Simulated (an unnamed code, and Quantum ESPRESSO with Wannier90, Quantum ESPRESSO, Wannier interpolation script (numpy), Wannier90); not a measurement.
**Do two codes agree on the Hall response of Fe?**

The same cell of Fe goes through two programs. Which numbers are robust?

Method: PBE, plane waves, spinors with spin–orbit coupling; Wannier interpolation, in the unnamed code, and Quantum ESPRESSO with Wannier90.

**What experiment says.** Anomalous Hall conductivity: 1032 S/cm (counted along the magnetisation); bulk iron, as quoted in X. Wang, D. Vanderbilt, J. R. Yates and I. Souza, arXiv:0708.0858 (2007), Table II.

## (1) The starting structure

It takes space group Im-3m (No. 229, cubic). The conventional cell has a = 2.840 Å, b = 2.840 Å, c = 2.840 Å, α = 90.00°, β = 90.00°, γ = 90.00°. Fe has 8 Fe at 2.46 Å nearest.

The cell is taken from the Crystallography Open Database. 

## (2) SCF on spinors, the unnamed code

Without spin–orbit coupling the anomalous Hall conductivity of a collinear magnet vanishes, so the run uses two-component states. It also sets the energy scale for the windows of the Wannier step. With the coupling on, the direction of the moments lowers the symmetry and decides which components may be finite. A path through the zone is solved too, as a test for the model.

Starting order: parallel moments, majority spin along (0.71, 0.71, 0.00).

File input.yaml:

```yaml
crystal:
  lattice:
    - [-1.4201633333, 1.4201633333, 1.4201633333]
    - [1.4201633333, -1.4201633333, 1.4201633333]
    - [1.4201633333, 1.4201633333, -1.4201633333]
  atoms:
    - { symbol: Fe, position: [0.0, 0.0, 0.0], spin: 2.8, spin_axis: [0.70710678, 0.70710678, 0.0] }
kpoints:
  mp_grid: { grid: [10, 10, 10] }
  band_path:
    path:
      - [0.0, 0.0, 0.0]
      - [0.5, -0.5, 0.5]
      - [0.0, 0.0, 0.5]
      - [0.0, 0.0, 0.0]
      - [0.25, 0.25, 0.25]
      - [0.5, -0.5, 0.5]
    npoints: 15
scf:
  occupations: { method: fermi_dirac, width: 0.05 }
  n_extra_bands: 12
  max_iter: 120
hamiltonian:
  xc: pbe
  pseudopotentials: { kind: nc_fr }
magnetization:
  noncollinear: true
  spin_orbit: true
basis:
  ecutwfc: 980.0
output:
  write_bands: true
  eigenvalues: true
checkpoint:
  write: ck
```

On the command line:

```
$ dft run input.yaml --threads 4 --pin off --max-ram 8192MiB --backend cpu --events-out ev --progress --plain --runs-dir out
```

Numbers of over 12 decimals in the logs are rounded to 6 here.

What it wrote:

```text
Warning: basis.ecutwfc = 980 eV is below the records' recommended 1224.512381 eV, and the density's cutoff is lower with it unless basis.ecutrho_ratio is high enough to keep the records' density cutoff: compare with a run at a higher cutoff
scf.n_extra_bands = 12 over 16 filled bands (N_el = 16.0): the run solves 28 bands
Engine: dft, aarch64-unknown-linux-gnu
Pseudopotentials: kind: nc_fr
[...]
k-point 0: bands = [... 12 lower, 16.0537, 17.1999, 17.2038, 18.0680, 18.0952, 18.1212, 20.2043, 20.2048, ... 8 higher]
  k-point 1: bands = [... 12 lower, 16.2428, 17.1071, 17.2045, 17.9562, 18.0659, 18.3354, 20.0650, 20.2096, ... 8 higher]
  k-point 2: bands = [... 12 lower, 16.8417, 17.0179, 17.2347, 17.6192, 17.8922, 19.0018, 19.8650, 20.2478, ... 8 higher]
  k-point 170: bands = [... 12 lower, 18.3971, 18.4315, 18.4668, 20.7771, 20.8129, 20.8483, 28.0419, 28.0874, ... 8 higher]
[key lines of the parts left out:]
SCF converged after 13 iterations
Magnetization: |M| = 2.1726 μB,  M = (+1.5363, +1.5363, +0.0000) μB
Free energy (F): -3410.049437 eV
Fermi energy:    18.331226 eV
```

Elapsed: 34 s, on 4 threads of Arm Neoverse N1, shared host; peak memory 0.51 GiB.

Numbers from this step:

| Item | Value |
| --- | --- |
| Fermi energy | 18.33 eV |
| magnetization | 2.173 μB |

The run ends ferromagnetic, in the typed pattern.

The cutoff lies under the one recommended for these potentials, to save time; total energies need not be converged at it.

## (3) Overlaps and projections

Hall sums need up to millions of k-points, far too many to solve directly. Wannier functions carry the Hamiltonian from a coarse mesh to any point. States in the frozen window are kept exactly on the mesh, and the wide outer window gives the s and p orbitals states to project on.

Trial orbitals: Fe 4s, Fe 4p and Fe 3d (18 spinor functions). The windows are counted from the Fermi energy of the run before: outer to 48.0 eV above it, frozen to 3.0 eV.

input.yaml, the sections that differ from step 2:

```yaml
kpoints:
  mp_grid: { grid: [10, 10, 10] }
checkpoint:
  read: ck
  post_process_only: true
output:
  wannier:
    kmesh: [7, 7, 7]
    projections:
      - { species: Fe, l: s, shell: 4 }
      - { species: Fe, l: p, shell: 4 }
      - { species: Fe, l: d, shell: 3 }
    seedname: w
    disentanglement:
      window: [9.82, 66.33]
      frozen_window: [9.82, 21.33]
      conv_tol: 1.0e-07
      mix: 1.0
    minimise: true
    conv_tol: 1.0e-05
    max_iter: 1500
    write_tb: true
    ahc: { kmesh: [21, 21, 21], sigma_tolerance_s_per_cm: 25.0 }
# crystal, scf, hamiltonian, magnetization, basis: as in step 2
```

What it wrote:

```text
[...]
Fe: the file doesn't list 4p, so it is added from the neutral free atom
[...]
Crystal: 1 atoms, lattice volume = 11.457 Å³
Basis set: ecut = 980 eV, 791 PW (Γ)
Bands: 28, of which v1, the nominal top of the filled ones, is band 16 counted from 1 (15 counted from 0)
Symmetry: 4 space group operations + 4 with time reversal
[...]
k-points: 171 of 1000 (time reversal used)
[...]
WARN: <dir> 794 periodic images of 794 elements of H(R) lie 4.88e-4 to 1.95e-3 Å beyond their element's nearest image, near the 9.77e-4 Å window within which an element is shared among its images; whether they share it moves the interpolated H(k) by 1.2e-2 eV (Frobenius norm, root mean square over the Brillouin zone); at the model's own mesh points H(k) does not change
[key lines of the parts left out:]
Magnetization: |M| = 2.1726 μB,  M = (+1.5363, +1.5363, +0.0000) μB
Free energy (F): -3410.049437 eV
Fermi energy:    18.331226 eV
```

The job ended after 94 s (4 threads; peak memory 1.1 GiB; 5.6 min of CPU time).

This step gave:

- gauge-invariant spread: 10.40 Å²
- total spread: 12.84 Å²
- line searches of the spread: 34
- subspace iterations: 41
- mean miss of frozen states between mesh points: 0.004581 eV

The run warns that some states missed the solver's threshold; the test on the path below shows whether that reached the model.

## (4) Interpolation on dense meshes

The Berry curvature peaks sharply where spin–orbit coupling splits states near the Fermi energy, so the sum is repeated on finer meshes, and a temperature smooths the occupation step.

A script picks the subspace from the projections, lowers the spread by a short descent, and takes spin and orbital operators from the orthonormalised projections. Pairs of states closer than 0.02 eV are damped in the spin and orbital sums (the key broadening serves the optics alone). Meshes are rounded to multiples of the Wannier mesh, and the results are averaged over the point group, which imposes its zeros and equalities. The tops of the windows are set anew from the energies on the Wannier mesh. The key l_leaves_out drops the listed p shells from the orbital operator. Vectors are given as (σ_yz, σ_zx, σ_xy). The axis is that of the majority spin, which the programs print as a positive magnetization (up less down electrons); the magnetic moment of electrons points against their spin, so papers that count along it give the other sign.

File berry.in:

```
seed = w
model = projections
fermi_energy = 18.33123
temperature = 300
threads = 4
electrons = 8
moments = 1.533 1.533 -0.000
meshes = 42 42 42  84 84 84  126 126 126
reduce_mesh = true
outer_window = 9.82 64.54
frozen_window = 9.82 21.33
subspace_iterations = 15
spread_steps = 150
start = atomic
l_leaves_out = 2  # p shells of the metals
broadening = 0.2
plane = -0.5 -0.5 -0.0  1 0 0  0 1 0
plane_points = 61
node_window = 0.2
node_mesh = 14
tight_binding_limit = true
bands_file = bands.tsv
path = 0 0 0  0.5 -0.5 0.5  0 -0 0.5  0 0 0  0.25 0.25 0.25  0.5 -0.5 0.5
check_window = 1.5
```

On the command line:

```
$ python berry.py berry.in
```

What it wrote:

```text
Wannier interpolation of Berry-phase quantities

 bands 44, functions 18, k-points 343 (7 7 7), neighbours 12
 states in the outer window: 28 to 34; frozen: 10 to 12
 subspace: Omega_I = 10.6217 A^2 after 15 iterations; least singular value of the projections 7.12e-02; spread descent 15 steps; share on the trial orbitals 0.9907
 total spread 17.2472 A^2
   n      centre (A)                     spread (A^2)
   1    0.0000    0.0000    0.0000     1.3963
   2    0.0000    0.0000    0.0000     1.3963
   3    0.0000    0.0000    0.0000     1.6092
   4    0.0000    0.0000    0.0000     1.6092
   5    0.0000    0.0000    0.0000     1.6092
   6    0.0000    0.0000    0.0000     1.6092
[...]
sums are averaged over 8 operations of the point group (4 with time reversal)
 Fermi level of the model for 8 electrons at 300 K: 18.3346 eV (+3 meV from the typed one)

 bands on the path within 1.5 eV of the Fermi level: miss against the run's own, r.m.s. 6.0 meV, largest 25 meV (641 levels)
 model ready after 29 s

 anomalous Hall conductivity at the Fermi level (S/cm)
   mesh            T = 0: yz          zx          xy    |  T: yz          zx          xy       seconds   points summed
   42   42   42       -574.2      -574.2         0.0  |      -555.4      -555.4         0.0      20.6     74088
   84   84   84       -568.3      -568.3         0.0  |      -572.2      -572.2         0.0      26.7     96040
  126  126  126       -632.0      -632.0         0.0  |      -580.9      -580.9         0.0      81.3    296695
 mesh 42 42 42: spin Hall z:xy x:yz y:zx     578.7     365.8     417.4; orbital    2348.0    2366.3    2317.6; Nernst   1.011   1.011   0.000
 mesh 84 84 84: spin Hall z:xy x:yz y:zx     572.9     382.9     380.6; orbital    2358.4    2359.4    2354.2; Nernst   0.781   0.781   0.000
 mesh 126 126 126: spin Hall z:xy x:yz y:zx     552.6     373.8     370.1; orbital    2382.4    2376.9    2374.1; Nernst   0.338   0.338   0.000
 without the off-diagonal position elements, mesh 84 84 84, at T:      -569.0      -569.0         0.0
 largest part removed by the averaging on the shifted mesh 42 42 42 (noise of model and mesh): ahc 28, shc 144, ohc 29

 at the Fermi level, T = 300 K: states below 8.000, density of states 1.011 /eV a cell
 anomalous Nernst conductivity yz zx xy (A/(m K)):     0.338     0.338     0.000
 plasma energies xx yy zz (eV):    6.436    6.436    6.441
 spin moment of the model (muB):    1.581    1.581    0.000
 orbital moment about the atoms (muB):   0.0356   0.0356   0.0000
 spin Hall conductivity ((hbar/e) S/cm); rows current, columns field
   x         0.0        0.0      244.5
             0.0        0.0      373.8
          -235.1     -370.1        0.0
   y         0.0        0.0     -373.8
             0.0        0.0     -244.5
           370.1      235.1        0.0
   z        12.4      552.6        0.0
          -552.6      -12.4        0.0
             0.0        0.0        0.0
 orbital (atom-centred) Hall conductivity ((hbar/e) S/cm); rows current, columns field
   x         0.0        0.0       28.0
             0.0        0.0     2376.9
            30.2    -2374.1        0.0
   y         0.0        0.0    -2376.9
             0.0        0.0      -28.0
          2374.1      -30.2        0.0
   z         5.1     2382.4        0.0
         -2382.4       -5.1        0.0
             0.0        0.0        0.0
[...]
curvature map on 61 x 61 points: largest |Omega| x y z (A^2)       11.2       11.2        2.7

 touching points of neighbouring bands within 0.2 eV: 14 found (5 s; the search isn't exhaustive)
    k (fractional)              lower band  E-EF (eV)  Chern number
  -0.5000   0.5000  -0.4637        5       0.026       -1
   0.2286  -0.4701  -0.3793        7      -0.135 line or unresolved
  -0.4701   0.2286  -0.3793        7      -0.135 line or unresolved
  -0.4697   0.4735   0.4981        6       0.092 line or unresolved
   0.4832   0.2182  -0.3507        7      -0.144 line or unresolved
   0.2182   0.4832  -0.3507        7      -0.144 line or unresolved
  -0.4812  -0.2173   0.3492        7      -0.147 line or unresolved
  -0.2173  -0.4812   0.3492        7      -0.147 line or unresolved
   0.5000  -0.5000   0.4637        5       0.026       +1
   0.2285  -0.4731  -0.3777        7      -0.131 line or unresolved
  -0.4731   0.2285  -0.3777        7      -0.131 line or unresolved
  -0.2212  -0.4904   0.3558        7      -0.132 line or unresolved
   0.4455  -0.3376   0.4460        6      -0.082 line or unresolved
  -0.3376   0.4455   0.4460        6      -0.082 line or unresolved

 done after 180 s
```

It took 3 min on 4 threads; peak memory 0.63 GiB.

The model follows the run's bands within 1.5 eV of the Fermi energy to 6.0 meV r.m.s. and 25 meV at worst, inside the 50 and 400 meV that were set as limits.

On the meshes from coarse to fine the Hall conductivity along the spin axis at 300 K reads -785, -809 and -821 S/cm. The last step changes it by about 1 %, so at the Fermi energy the sum has settled for this model.

T = 300 K, mesh [126, 126, 126]. Anomalous Hall conductivity, yz = zx against shift of the Fermi energy, zero at the neutral filling:

shift of the Fermi energy (eV), anomalous Hall conductivity, yz = zx (S/cm) and a bar from the least value:
```
    -1.50        468 ##############################
    -1.35        -81 ###############
    -1.20       -350 ########
    -1.05       -309 #########
    -0.95       -626 
    -0.80        223 #######################
    -0.65        260 ########################
    -0.50       -121 ##############
    -0.35       -393 ######
    -0.20       -471 ####
    -0.05       -531 ###
     0.00       -581 #
     0.05       -572 #
     0.20       -504 ###
     0.35       -439 #####
     0.50       -304 #########
     0.65       -283 #########
     0.80       -272 ##########
     0.95       -254 ##########
     1.05       -252 ##########
     1.20       -264 ##########
     1.35       -285 #########
     1.50       -325 ########
```

## (5) The state with spin–orbit coupling, Quantum ESPRESSO

The second program starts from the same cell and the same pattern of moments (typed as fractions of the valence charge, somewhat larger).

Starting order: parallel moments, majority spin along (0.71, 0.71, 0.00).

File scf.in:

```
&control
  calculation = 'scf', prefix = 'w', outdir = './tmp', pseudo_dir = './pseudo'
/
&system
  ibrav = 0, nat = 1, ntyp = 1
  ecutwfc = 77
  occupations = 'smearing', smearing = 'fd', degauss = 0.003675
  nbnd = 29
  noncolin = .true., lspinorb = .true.
  starting_magnetization(1) = 0.263, angle1(1) = 90.0000, angle2(1) = 45.0000
/
&electrons
  conv_thr = 1e-09, mixing_beta = 0.4, mixing_mode = 'plain', electron_maxstep = 100
/
CELL_PARAMETERS angstrom
 -1.42016333 1.42016333 1.42016333
 1.42016333 -1.42016333 1.42016333
 1.42016333 1.42016333 -1.42016333
ATOMIC_SPECIES
 Fe 1.0 Fe.upf
ATOMIC_POSITIONS crystal
 Fe 0.00000000 0.00000000 0.00000000
K_POINTS automatic
 10 10 10 0 0 0
```

On the command line:

```
$ OMP_NUM_THREADS=1 mpirun -n 4 pw.x -nk 4 -in scf.in > scf.out
```

What it wrote:

```text
[excerpt: banner, timings and solver notes left out]
Program PWSCF v.7.5 starts
     bravais-lattice index     =            0
     lattice parameter (alat)  =       4.6483  a.u.
     unit-cell volume          =      77.3164 (a.u.)^3
     number of atoms/cell      =            1
     number of atomic types    =            1
     number of electrons       =        16.00
     number of Kohn-Sham states=           29
[...]
Called by *egterg:
     Called by h_psi:
     General routines
     Parallel routines
=------------------------------------------------------------------------------=
   JOB DONE.
=------------------------------------------------------------------------------=
=------------------------------------------------------------------------------=
   JOB DONE.
=------------------------------------------------------------------------------=
[key lines of the parts left out:]
total magnetization       =     1.53     1.53     0.00 Bohr mag/cell
!    total energy              =    -250.64259177 Ry
the Fermi energy is    18.3379 ev
convergence has been achieved in  14 iterations
```

Read from the output:

```yaml
fermi_energy: 18.34 eV
magnetization: 1.53, 1.53, 0 μB
absolute_magnetization: 2.33 μB
```

The run ends ferromagnetic, in the typed pattern.

## (6) Non-self-consistent run

This interface needs every point of a uniform mesh, without symmetry, and many empty states for the outer window.

File nscf.in:

```
&control
  calculation = 'nscf', prefix = 'w', outdir = './tmp', pseudo_dir = './pseudo', verbosity = 'low'
/
&system
  ibrav = 0, nat = 1, ntyp = 1
  ecutwfc = 77
  occupations = 'smearing', smearing = 'fd', degauss = 0.003675
  nbnd = 46
  noncolin = .true., lspinorb = .true.
  starting_magnetization(1) = 0.263, angle1(1) = 90.0000, angle2(1) = 45.0000
  nosym = .true., noinv = .true.
/
&electrons
  conv_thr = 1e-09, mixing_beta = 0.4, mixing_mode = 'plain', electron_maxstep = 100, diago_full_acc = .true.
/
CELL_PARAMETERS angstrom
 -1.42016333 1.42016333 1.42016333
 1.42016333 -1.42016333 1.42016333
 1.42016333 1.42016333 -1.42016333
ATOMIC_SPECIES
 Fe 1.0 Fe.upf
ATOMIC_POSITIONS crystal
 Fe 0.00000000 0.00000000 0.00000000
K_POINTS crystal
343
 0.0000000000 0.0000000000 0.0000000000 0.00291545
 0.0000000000 0.0000000000 0.1428571429 0.00291545
 0.0000000000 0.0000000000 0.2857142857 0.00291545
 ... (the rest of the uniform mesh)
```

On the command line:

```
$ OMP_NUM_THREADS=1 mpirun -n 4 pw.x -nk 4 -in nscf.in > nscf.out
```

What it wrote:

```text
[excerpt: banner, timings and solver notes left out]
[banner, memory and clock lines left out]
     bravais-lattice index     =            0
     lattice parameter (alat)  =       4.6483  a.u.
     unit-cell volume          =      77.3164 (a.u.)^3
     number of atoms/cell      =            1
     number of atomic types    =            1
     number of electrons       =        16.00
     number of Kohn-Sham states=           46
     kinetic-energy cutoff     =      77.0000  Ry
     charge density cutoff     =     308.0000  Ry
[...]
new r_m :   0.4125 (alat units)  1.9174 (a.u.) for type    1
     The potential is recalculated from file :
     ./tmp/w.save/charge-density
     Starting wfcs are   20 randomized atomic wfcs +   26 random wfcs
     Band Structure Calculation
     End of band structure calculation
     Number of k-points >= 100: set verbosity='high' to print the bands.
     the Fermi energy is    18.3927 ev
     (compare with:    18.3379 eV, computed in scf)
     XML data file, pseudopotentials, collected wavefunctions
```

## (7) Overlaps, projections and spin matrices

Overlaps between neighbouring points give spreads and the position operator; the spin matrices serve the spin current.

File pw2wan.in:

```
&inputpp
  outdir = './tmp', prefix = 'w', seedname = 'w'
  write_mmn = .true., write_amn = .true., write_spn = .true., spn_formatted = .true., write_uHu = .true.
/
```

On the command line:

```
$ OMP_NUM_THREADS=1 mpirun -n 4 pw2wannier90.x -in pw2wan.in > pw2wannier90.out
```

What it wrote:

```text
[excerpt: banner, timings and solver notes left out]
[banner, memory and clock lines left out]
     Reading nscf_save data
     ./tmp/w.save/
     IMPORTANT: XC functional enforced from input :
     Exchange-correlation= PBE
                           (   1   4   3   4   0   0   0)
     Any further DFT definition will be discarded
     Please, verify this is what you really want
     Reading collected, re-writing distributed wavefunctions
      Spin CASE ( non-collinear )
  Wannier mode is: standalone
  -----------------
  *** Reading nnkp
  -----------------
[...]
0.000000    0.000000    0.000000  0  1  1    1.000000
    0.000000    0.000000    0.000000  1  1  1    1.000000
[... cut ...]
  MMN calculated
  ------------------
  *** Compute  Spin
  ------------------
  Number of local k points =      343
     341     342     343
  SPIN calculated
  ----------------
  *** Compute Orb
  ----------------
  *** Compute  uHu
  Number of local k points =      343
     341     342     343
  uHu calculated
  *** SHC terms are not computed
  ----------------
  *** Write bands
  ----------------
  *** Plot info is not printed
  *** Parity info is not printed
  ------------
  *** Stop pp
  ------------
     Internal routines:
     Internal routines:
```

(Continued in part 2 of 2.)

[Logs and program files are shortened in this print: banners, set-up blocks, solver, clock and traceback lines can be left out without a mark of their own.]

[Logs are printed without paths, hosts, clocks, repeated set-up lines and the standing remarks that a program may print on its own settings, such as how far it seeks lower states.]

[Hosts, paths, dates, database ids (printed as entryN), source tags and the programs' standing remarks are cut or masked in the printed files.]

[Where a cell is said to come from a database of computed structures, the database is the Materials Project.]

[Lattice constants of own cells that a recipe calls measured were typed without a cited source.]
